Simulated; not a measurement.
# The (110) face of CsCl-type AlCo (20-atom slab): surface electronic structure, part 2 of 3

Wanted: the bands by layer, the work function or ionisation potential, and valence spectra of the (110) face of CsCl-type AlCo (20-atom slab).

DFT, PBEsol, plane-wave PAW, scalar-relativistic; PAW set soft_1.

So far, work function, upper face (eV): step 2 (relaxing the atoms) 4.96.

### Step 3. Layer-resolved bands, DOS and potential

This is the main run. States are solved along the surface zone's path and weighed by where they lie along the normal, since photoemission sees the top layers.

Contents of input.yaml:

```yaml
crystal:
  lattice:
    - [2.81940321, 0.0, 0.0]
    - [0.0, 3.9872382574, 0.0]
    - [0.0, 0.0, 33.9425721582]
  atoms:
    - { symbol: Al, position: [1.0, 0.0, 0.7681181182] }
    - { symbol: Co, position: [0.5, 0.5, 0.7619887757], spin: 2.0 }
    - { symbol: Al, position: [1.0, 0.5, 0.7059297294] }
    - { symbol: Co, position: [0.5, 0.0, 0.7053887961], spin: 2.0 }
    - { symbol: Al, position: [1.0, 0.0, 0.6473607154] }
    - { symbol: Co, position: [0.5, 0.5, 0.6465615693], spin: 2.0 }
    - { symbol: Al, position: [1.0, 0.5, 0.588102595] }
    - { symbol: Co, position: [0.5, 0.0, 0.588102595], spin: 2.0 }
    - { symbol: Al, position: [1.0, 0.0, 0.529367532] }
    - { symbol: Co, position: [0.5, 0.5, 0.529367532], spin: 2.0 }
    - { symbol: Al, position: [1.0, 0.5, 0.470632468] }
    - { symbol: Co, position: [0.5, 0.0, 0.470632468], spin: 2.0 }
    - { symbol: Al, position: [1.0, 0.0, 0.411897405] }
    - { symbol: Co, position: [0.5, 0.5, 0.411897405], spin: 2.0 }
    - { symbol: Al, position: [1.0, 0.5, 0.3526392846] }
    - { symbol: Co, position: [0.5, 0.0, 0.3534384307], spin: 2.0 }
    - { symbol: Al, position: [1.0, 0.0, 0.2940702706] }
    - { symbol: Co, position: [0.5, 0.5, 0.2946112039], spin: 2.0 }
    - { symbol: Al, position: [1.0, 0.5, 0.2318818818] }
    - { symbol: Co, position: [0.5, 0.0, 0.2380112243], spin: 2.0 }
magnetization:
  spin_polarized: true
kpoints:
  mp_grid: { grid: [14, 10, 1] }
scf:
  occupations: { method: fermi_dirac, width: 0.05 }
  n_extra_bands: 16
hamiltonian:
  xc: pbesol
  pseudopotentials: { kind: paw, paw: { folder: soft_1 }, xc_functional: pbe }
output:
  forces: true
  write_potential: true
  volumetric_format: []
  dos:
    projected:
      site_lists:
        layer_1: [0, 1]
        layer_2: [2, 3]
        layer_3: [5, 4]
        middle: [8, 9, 10, 11]
        other_layers: [6, 7, 12, 13, 14, 15, 16, 17, 18, 19]
    de: 0.05
    e_range: [-30, 12]
    method: { smearing: { sigma: 0.15, scheme: gaussian } }
  eigenstates:
    kpoints:
      - [0.5, 0.0, 0.0]
      - [0.45, 0.0, 0.0]
      - [0.4, 0.0, 0.0]
      - [0.35, 0.0, 0.0]
      - [0.3, 0.0, 0.0]
      - [0.25, 0.0, 0.0]
      # [... 28 more points ...]
      - [0.5, 0.125, 0.0]
      - [0.5, 0.0625, 0.0]
    e_range: [-8.0, 4.0]
    unfold:
      supercell_matrix: [[1, 0, 0], [0, 1, 0], [0, 0, 1]]
      layers:
        axis: 3
        edges: [0.114036, 0.324025, 0.408525, 0.591475, 0.676643, 0.885963]
```

Run with:

```bash
$ dft run input.yaml --threads 4 --pin off --max-ram 11264MiB --backend cpu --events-out ev --progress --plain --runs-dir out
```

Numbers of over 12 decimals in the logs are rounded to 6 here.

Log:

```text
[...]
Crystal: 20 atoms, lattice volume = 381.570 Å³
Basis set: ecut = 420 eV, 7493 PW (Γ), exchange–correlation on 40×54×480 points (8 copies of the dense FFT grid, shifted against one another)
Bands: 116, of which v1, the nominal top of the filled ones, is band 100 counted from 1 (99 counted from 0)
Symmetry: 8 space group operations
[...]
k-points: 48 of 140
[...]
Starting moments: Σ|m| = 20 μB on 10 of 20 sites
[...]
SCF iter   1: F=—  HF=-56171.920637 eV  |F-HF|=—  |Δ(HF+E_count)|=         —  Δρ=1.08e-1 (↑1.08e-1 ↓8.99e-2)  dr2=3.46e1  dr2_m=3.27e1  M=5.120 μB ∫|m|=7.882 μB  β_m=0.30  ethr=3.10e-3  ⟨swp⟩=10.6  Hψ=64637  notcnv=0
[...]
SCF iter  22: F=-56184.451304 eV  HF=-56184.451304 eV  |F-HF|=2.40e-9  |Δ(HF+E_count)|=  2.62e-10  Δρ=5.25e-7 (↑5.25e-7 ↓4.84e-7)  dr2=3.55e-9  dr2_m=8.49e-11  M=0.000 μB ∫|m|=0.000 μB  ethr=6.70e-12  ⟨swp⟩=8.4  Hψ=69080  notcnv=0
SCF 1 converged in 22 iterations: F = -56184.451304 eV  dr2 = 3.55e-9
[...]
WARN: the starting moments were not kept: the SCF closed with an absolute magnetisation of 6.7e-5 μB, where they sum to 20 μB in size (10 sites). That is at most 0.1 of that sum. Measured as dr2_m measures the in/out step, that magnetisation stands 1.0e-9 eV from none, at or under the dr2_threshold of 1.0e-7 eV: it is no larger than a step whose dr2_m would equal this threshold. The system may hold no moment; this SC [...]
[...]
NSCF: frozen V_eff on 36 k-points
SCF converged after 22 iterations
Magnetization: 0.0000 μB (100.0000 up, 100.0000 down)
Absolute magnetization: 0.0001 μB (∫|ρ↑−ρ↓|, with the PAW one-centre terms)
[...]
Per-site moments (μB) at R_I (Å): [(-3.084029095761834e-7, 1.010840), (9.7533566902516e-6, 0.976838), (-6.762747436429946e-8, 0.976838), (-4.355873847429316e-6, 0.999125), (1.2893479707405777e-7, 0.999125), (4.9761092902615775e-6, 1.004037), (2.522803140482806e-7, 1.004037), (-7.800801925588962e-6, 1.007191), (1.7261340393190784e-7, 1.007191), (9.587917884822153e-7, 1.007191), (1.726134038601623e-7, 1.007191), (9.587 [...]
Free energy (F): -56184.451304 eV
[...]
Internal energy: -56184.377213 eV  (E = F + TS)
E sigma→0 (E₀):  -56184.414258 eV
Entropy (-TS):   -0.074091 eV (-3.705 meV/atom)
Fermi energy:    6.679220 eV
[...]
--- Forces (eV/Å), atoms counted from 1 ---
  atom   1  Al     0.00000000     0.00000000    -0.02265927
  atom   2  Co     0.00000000     0.00000000     0.01518145
  atom   3  Al     0.00000000     0.00000000    -0.00764950
  atom   4  Co     0.00000000     0.00000000     0.00245601
  atom   5  Al     0.00000000     0.00000000    -0.00346272
  atom   6  Co     0.00000000     0.00000000     0.01256431
  atom   7  Al     0.00000000     0.00000000     0.05961887
  atom   8  Co     0.00000000     0.00000000    -0.03065843
  atom   9  Al     0.00000000     0.00000000     0.02852439
  atom  10  Co    -0.00000000     0.00000000    -0.02273564
  atom  11  Al     0.00000000     0.00000000    -0.02852439
  atom  12  Co    -0.00000000     0.00000000     0.02273564
  atom  13  Al     0.00000000     0.00000000    -0.05961887
  atom  14  Co     0.00000000     0.00000000     0.03065843
  atom  15  Al     0.00000000     0.00000000     0.00346272
  atom  16  Co    -0.00000000     0.00000000    -0.01256431
  atom  17  Al     0.00000000     0.00000000     0.00764950
  atom  18  Co     0.00000000     0.00000000    -0.00245601
  atom  19  Al     0.00000000     0.00000000     0.02265927
  atom  20  Co     0.00000000     0.00000000    -0.01518145
  max |Σ_I F_I| component: 3.03e-28 eV/Å
--- Band table (eV; the first three rows and the last of 96) ---
  k-point 0 ↑: bands = [... 96 lower, 6.1703, 6.1704, 6.2167, 6.2207, 6.2589, 6.2593, 6.6266, 7.0304, ... 12 higher]
  k-point 1 ↑: bands = [... 96 lower, 6.1714, 6.1719, 6.2301, 6.2308, 6.2731, 6.2731, 6.6607, 6.9533, ... 12 higher]
  k-point 2 ↑: bands = [... 96 lower, 6.1832, 6.1837, 6.2658, 6.2664, 6.3024, 6.3025, 6.8224, 6.9287, ... 12 higher]
  k-point 47 ↓: bands = [... 96 lower, 6.0767, 6.0767, 6.3501, 6.3501, 6.5375, 6.5375, 6.7066, 6.7066, ... 12 higher]
```

Run time: 9.9 min. Hardware: 4 threads of Intel Xeon at 2.50GHz (Skylake/Cascade Lake), shared host; peak memory 3.4 GiB.

Numbers from this step:

```
free energy                                    : -56184.4513 eV
energy at zero smearing                        : -56184.4143 eV
smearing term TS                               : 0.07409 eV
Fermi energy                                   : 6.679 eV
zero of energy                                 : Fermi level
share of occupied states in no projected shell : 0.0154 of the occupied states in the window
DOS at the Fermi level                         : 8.976 states/eV/cell
work function, upper face                      : 4.934 eV
work function, lower face                      : 4.934 eV
```

A(k,E), total, spin up over k along the path and E. Zero: Fermi level.

Values in eV⁻¹, 12 rows by 16 columns, each cell a mean:
```
 3.7  4.4  4.5  2.5  2.3  1.7  1.1  1.6  1.9  3.3  1.9  1.5  3.0  2.4  1.9  2.9
 3.3  4.9  3.0  1.7  1.6  1.7  2.0  3.1  3.3  2.8  2.9  1.7  0.4  0.5  3.2  3.2
 7.7  4.9  3.2  2.3  2.4  3.2  5.2  5.5  5.4  4.6  4.7  6.2  5.3  7.4  8.7  8.3
10.7  7.2  7.0  7.9  9.4  9.3  8.4  8.1  7.7  5.0  3.1  5.4 10.2 11.7 11.1 11.1
12.6 17.1 18.6 21.7 20.5 20.3 19.7 18.0 17.6 18.6 19.6 20.9 19.1 16.4 13.0 11.9
11.9 10.6 10.3  8.3  9.0 11.4 13.7 14.9 15.6 18.1 17.8 13.7 10.8 11.9 13.0 12.3
 4.9  8.1 13.8 16.4 15.0 10.8  7.7  7.4  7.6  7.4  9.2  9.8 11.9  8.3  5.3  4.7
 9.5  9.1  5.4  3.3  4.1  4.5  3.8  3.4  2.9  3.6  4.3  7.6  5.4  6.8  8.7  9.4
 4.9  4.4  2.1  0.7  0.5  2.5  3.0  2.8  2.7  2.7  2.9  3.2  6.2  6.5  5.3  4.8
 4.5  2.0  1.7  2.1  2.2  2.3  2.7  2.5  2.8  2.5  3.0  5.6  7.7  6.1  4.7  4.5
 3.6  1.5  1.2  1.2  1.2  1.3  3.1  2.8  3.0  2.9  4.1  3.4  0.5  2.1  4.5  5.2
 1.6  1.6  1.2  1.2  1.1  1.1  1.8  3.3  2.6  3.7  3.9  0.4  0.1  0.2  0.3  0.5
```
Columns: k along the path (Å⁻¹) from 0 to 3.80 (not evenly spaced); rows upwards: E (eV) from -7.7 to 2.86.

A(k,E), total, spin dn over k along the path and E. Zero: Fermi level.

Ten even steps from '_' (0.1 eV⁻¹) to '@' (26.4 eV⁻¹), each cell a mean:
```
............::....____..__________________....________..............____..
__..........________________________..............____________________..__
............______________________........____......________________::....
......::::____________________................____....____________::......
::::::......____________......::::..................::::......::----::::::
----....__................::::::........::::::::::::::--====++++========--
======::::::::--------------------------::..________..::--====------======
--==++==--==++****########****++++==========--------==++++++============--
====++######%%@@@@%%%%##############**######%%%%%%@@@@##########**++======
++++****####++==--======++++++**########%%%%%%%%%%**++======----==++++++++
----::......::::::::::----================++++++++++++========++++==------
..::::::--==++++++++++++==----------------------------==++++==::..........
....::--==++******++++==--::::................::--==----------::::::......
----======::................................__....::--::....::------------
----::::______________..............____......__......::::::::::::::------
..........________________......____..______......____..::::..::::........
......______....____________..__..__........__..__......::----::..........
....__________________......__..__..______....__..__::----::::::..........
....______________________....______......__......::::..____....::::......
::__________________________....______......__....::..____________..::::::
______________________________......______..........______________________
________________________________..................________________________
```
Columns: k along the path (Å⁻¹) from 0 to 3.80 (not evenly spaced); rows upwards: E (eV) from -7.7 to 2.86.

A(k,E), top over k along the path and E. Zero: Fermi level.

Values in eV⁻¹, 12 rows by 16 columns, each cell a mean:
```
 1.5  1.7  1.6  0.7  0.7  0.7  0.5  1.0  1.1  1.9  0.8  0.7  1.2  0.7  0.6  1.1
 1.6  2.2  1.1  0.7  0.6  0.7  1.0  1.9  2.0  1.4  1.3  0.7  0.2  0.2  1.3  1.4
 3.4  1.9  1.5  1.0  0.8  1.2  1.8  1.5  1.4  1.4  2.0  2.9  3.1  4.1  4.5  3.9
 5.3  4.4  4.3  5.6  7.0  6.8  6.2  6.0  5.8  3.6  1.6  2.4  4.3  4.8  4.7  5.2
 4.1  6.5  7.9  8.2  7.3  7.5  8.0  8.1  8.2  9.1 10.0 10.1  8.9  7.4  5.3  4.0
 5.4  4.5  3.8  3.6  3.7  4.5  4.9  4.8  5.0  6.2  6.8  5.3  4.2  4.2  4.8  5.4
 1.9  3.4  5.3  5.5  5.0  3.3  2.0  1.6  1.7  1.8  2.4  3.2  3.5  3.1  2.4  1.9
 3.3  2.6  0.9  0.6  0.9  1.4  1.4  1.3  1.1  1.3  1.4  2.0  1.9  2.0  3.0  3.3
 1.9  1.4  0.8  0.2  0.1  0.7  1.2  1.2  1.2  1.1  1.0  1.7  2.9  3.0  2.1  1.9
 1.7  0.7  0.7  0.9  0.8  0.9  1.1  1.1  1.2  1.0  1.6  2.0  1.7  1.7  1.9  2.0
 1.0  0.7  0.5  0.6  0.6  0.6  1.1  1.3  1.3  1.4  1.6  0.7  0.1  0.3  0.8  1.1
 0.4  0.7  0.5  0.5  0.5  0.5  0.6  1.3  1.3  1.6  0.9  0.1  0.0  0.0  0.1  0.1
```
Columns: k along the path (Å⁻¹) from 0 to 3.80 (not evenly spaced); rows upwards: E (eV) from -7.7 to 2.86.

A(k,E), middle over k along the path and E. Zero: Fermi level.

Ten even steps from '0' (0.1 eV⁻¹) to '9' (20.2 eV⁻¹), each cell a mean:
```
1001112111110000000000000001111111001
0110110000000000000000001000000000010
1011110000000000000000000100000000111
0011200000000000000111100010000001000
1111000000000011111111111111000111111
4320000001011222222222222223333444444
2211111001110000000000000012333332222
3342223333444333333332100012322223333
4446557898777766444445666787666554434
4456875434555567899999888644433233444
3211012111222333222224555454334555333
1222233223334333444443442334444211111
1112356777653221111111224323333211111
1234442222211111111111011232112333211
4432100000011111000001001122111012344
1111100000000100000000101000200121111
1120000000000010000110010000133211111
1100000000001001000001100013432211111
1100000000000100001100001121001221111
2000000000000011000000011110000012222
0000000000000001100001111100000000000
0100000000000000101100111000000000000
```
Columns: k along the path (Å⁻¹) from 0 to 3.80 (not evenly spaced); rows upwards: E (eV) from -7.7 to 2.86.

Peaks of A(k,E) at the labelled points: for each region the eleven nearest the zero at most, each over 6 % of that point's highest, and the highest may be left out; weight and spread sum the levels within three half widths or 0.3 eV, so near peaks share levels. Peaks of the spectral function, the first 40 of 132 rows:

| point | weight on | E (eV) | A (1/eV) | weight near the peak | rms spread of levels (eV) |
| --- | --- | --- | --- | --- | --- |
| X | total | -1.42 | 34.25 | 18 | 0.158 |
| X | total | -1.02 | 28.91 | 12 | 0.141 |
| X | total | -0.78 | 24.59 | 14 | 0.168 |
| X | total | -0.64 | 25.16 | 12 | 0.155 |
| X | total | -0.36 | 25.79 | 18 | 0.199 |
| X | total | -0.12 | 30.46 | 12 | 0.109 |
| X | total | 0.26 | 32.22 | 12 | 0.109 |
| X | total | 0.68 | 15.14 | 10 | 0.187 |
| X | total | 0.86 | 18.23 | 8 | 0.145 |
| X | total | 1.08 | 11.82 | 6 | 0.104 |
| X | total | 1.64 | 16.91 | 4 | 0.007 |
| X | top | -1.4 | 4.28 | 3.116 | 0.162 |
| X | top | -1.04 | 4.605 | 1.815 | 0.139 |
| X | top | -0.78 | 4.137 | 2.413 | 0.175 |
| X | top | -0.64 | 5.645 | 2.952 | 0.153 |
| X | top | -0.38 | 7.505 | 5.068 | 0.187 |
| X | top | -0.14 | 7.818 | 3.38 | 0.108 |
| X | top | 0.26 | 3.079 | 1.395 | 0.123 |
| X | top | 0.54 | 4.245 | 2.156 | 0.164 |
| X | top | 0.68 | 4.866 | 2.912 | 0.163 |
| X | top | 0.86 | 5.663 | 2.705 | 0.15 |
| X | top | 1.08 | 3.783 | 1.942 | 0.109 |
| X | middle | -1.92 | 8.91 | 4.334 | 0.165 |
| X | middle | -1.64 | 11.43 | 7.547 | 0.206 |
| X | middle | -1.42 | 13.86 | 6.291 | 0.15 |
| X | middle | -1.02 | 8.513 | 4.093 | 0.148 |
| X | middle | -0.78 | 10.09 | 4.96 | 0.159 |
| X | middle | -0.64 | 8.718 | 3.857 | 0.133 |
| X | middle | -0.34 | 5.8 | 3.988 | 0.221 |
| X | middle | -0.1 | 6.973 | 2.417 | 0.118 |
| X | middle | 0.24 | 16.84 | 5.352 | 0.089 |
| X | middle | 0.9 | 3.938 | 1.354 | 0.127 |
| X | middle | 1.64 | 4.996 | 1.182 | 0.007 |
| Γ | total | -2.24 | 15.49 | 12 | 0.192 |
| Γ | total | -1.96 | 15.64 | 8 | 0.19 |
| Γ | total | -1.38 | 46.39 | 24 | 0.141 |
| Γ | total | -1.14 | 42.16 | 28 | 0.182 |
| Γ | total | -0.92 | 46.93 | 24 | 0.137 |
| Γ | total | -0.84 | 47.89 | 22 | 0.151 |
| Γ | total | -0.48 | 49.09 | 16 | 0.063 |

The DOS has structure finer than the step of the table below, so its rows give means over 0.5 eV, whole bins alone (the curve runs from -13.0 to 2.62 eV). Peaks (eV: height): total -2.58: 22.1, -1.38: 51.7; Co 3d -1.38: 46.8; Al 3p -2.67: 5.25, -1.38: 3.18, 0.72: 2.76; Al 3s -8.78: 0.975, -7.38: 1.39, -5.28: 2.11, 1.52: 0.480; Co 4s -8.78: 0.660, -7.97: 0.619, -3.77: 0.745, -1.77: 0.734.

* holds the states left over by the projection beside any projected weight of its own. DOS against E, zero at the Fermi level; means over each step; values in states/eV/cell:

| E (eV) | total | Co 3d | Al 3p | Al 3s | Co 4s | Co 4p* |
| --- | --- | --- | --- | --- | --- | --- |
| -12.0 | 0 | 0 | 0 | 0 | 0 | 0 |
| -11.5 | 0.0108 | 0 | 6.5e-4 | 0.00452 | 0.00559 | 1.9e-5 |
| -11.0 | 0.396 | 1.3e-4 | 0.0477 | 0.159 | 0.188 | 0.00107 |
| -10.5 | 0.975 | 0.00126 | 0.213 | 0.365 | 0.392 | 0.00450 |
| -10.0 | 1.42 | 0.00477 | 0.427 | 0.502 | 0.480 | 0.00962 |
| -9.5 | 1.87 | 0.0135 | 0.678 | 0.634 | 0.528 | 0.0169 |
| -9.0 | 2.09 | 0.0275 | 0.845 | 0.694 | 0.503 | 0.0232 |
| -8.5 | 2.55 | 0.0525 | 1.09 | 0.843 | 0.529 | 0.0327 |
| -8.0 | 3.02 | 0.101 | 1.33 | 1.01 | 0.535 | 0.0443 |
| -7.5 | 3.43 | 0.172 | 1.52 | 1.18 | 0.504 | 0.0561 |
| -7.0 | 3.72 | 0.285 | 1.59 | 1.33 | 0.450 | 0.0667 |
| -6.5 | 4.61 | 0.512 | 1.85 | 1.75 | 0.419 | 0.0874 |
| -6.0 | 5.42 | 0.974 | 2.05 | 1.92 | 0.370 | 0.0983 |
| -5.5 | 6.38 | 1.77 | 2.16 | 2.02 | 0.330 | 0.101 |
| -5.0 | 6.14 | 1.95 | 2.26 | 1.48 | 0.353 | 0.0892 |
| -4.5 | 6.45 | 2.31 | 2.50 | 1.12 | 0.423 | 0.0972 |
| -4.0 | 9.52 | 4.24 | 3.61 | 0.886 | 0.638 | 0.141 |
| -3.5 | 14.1 | 7.87 | 4.71 | 0.757 | 0.573 | 0.215 |
| -3.0 | 18.9 | 13.0 | 4.85 | 0.388 | 0.253 | 0.402 |
| -2.5 | 19.9 | 14.9 | 4.26 | 0.133 | 0.222 | 0.428 |
| -2.0 | 23.2 | 19.7 | 2.22 | 0.234 | 0.580 | 0.486 |
| -1.5 | 42.6 | 38.2 | 2.78 | 0.327 | 0.600 | 0.722 |
| -1.0 | 39.1 | 35.6 | 2.26 | 0.148 | 0.315 | 0.756 |
| -0.5 | 19.6 | 17.2 | 1.56 | 0.102 | 0.215 | 0.452 |
| 0.0 | 10.0 | 7.70 | 1.64 | 0.123 | 0.316 | 0.267 |
| 0.5 | 12.3 | 8.64 | 2.55 | 0.290 | 0.458 | 0.324 |
| 1.0 | 8.61 | 4.84 | 2.63 | 0.426 | 0.284 | 0.438 |
| 1.5 | 6.13 | 2.69 | 2.35 | 0.430 | 0.157 | 0.499 |
| 2.0 | 4.41 | 1.57 | 1.98 | 0.285 | 0.0748 | 0.494 |

This run's widths, added to any smearing of the DOS itself: Gaussian 0.2 eV, Lorentzian 0.2 eV plus 0.05 an eV of depth. Table of intensity by binding energy, zero at the Fermi level; values in % of the maximum within 13 eV:

| binding energy (eV) | 21.2 eV | 60 eV | 1486.7 eV | 5414.7 eV | 5950 eV |
| --- | --- | --- | --- | --- | --- |
| -1 | 2.16 | 2.15 | 1.98 | 2.05 | 2.07 |
| 0 | 22.6 | 24.8 | 18.7 | 17.9 | 18.1 |
| 1 | 99.9 | 94.0 | 94.1 | 88.9 | 88.5 |
| 2 | 54.1 | 48.6 | 55.0 | 59.4 | 60.2 |
| 3 | 27.7 | 20.0 | 32.0 | 38.7 | 39.6 |
| 4 | 10.9 | 7.21 | 14.2 | 26.8 | 28.8 |
| 5 | 6.65 | 4.60 | 9.21 | 22.7 | 24.9 |
| 6 | 4.00 | 2.55 | 6.72 | 22.1 | 24.6 |
| 7 | 2.13 | 1.28 | 4.27 | 17.7 | 20.0 |
| 8 | 1.31 | 0.737 | 3.06 | 14.8 | 16.8 |
| 9 | 0.812 | 0.437 | 2.20 | 11.9 | 13.6 |
| 10 | 0.482 | 0.260 | 1.49 | 8.87 | 10.2 |
| 11 | 0.243 | 0.153 | 0.665 | 3.91 | 4.50 |
| 12 | - | 0.109 | 0.255 | 1.04 | 1.18 |

Maxima picked by a test of local sharpness, so broad peaks and shoulders can be missing; peaks within 0.45 eV of a curve's cut are left out. Valence peaks, by row:

| photon energy (eV) | binding energy (eV) | height (% of the maximum within 13 eV) | main shell | its share (%) |
| --- | --- | --- | --- | --- |
| 21.2 | 1.05 | 100 | Co 3d | 98.54 |
| 60 | 0.75 | 100 | Co 3d | 99.41 |
| 1487 | 1.25 | 100 | Co 3d | 97.66 |
| 5415 | 5.35 | 23.86 | Al 3s | 56.83 |
| 5415 | 1.3 | 100 | Co 3d | 89.17 |
| 5950 | 5.4 | 26.3 | Al 3s | 58.47 |
| 5950 | 1.3 | 100 | Co 3d | 87.73 |

(Part 2 of 3 ends here.)

[Logs are printed without paths, hosts, clocks, repeated set-up lines and the standing remarks that a program may print on its own settings, such as how far it seeks lower states.]

[Hosts, paths, dates, database ids (printed as entryN), source tags and the programs' standing remarks are cut or masked in the printed files.]

[Maps of the electrostatic potential energy from the program leave out the sawtooth potential of an applied field or a dipole correction, so their vacuum need not be flat; work functions include it.]
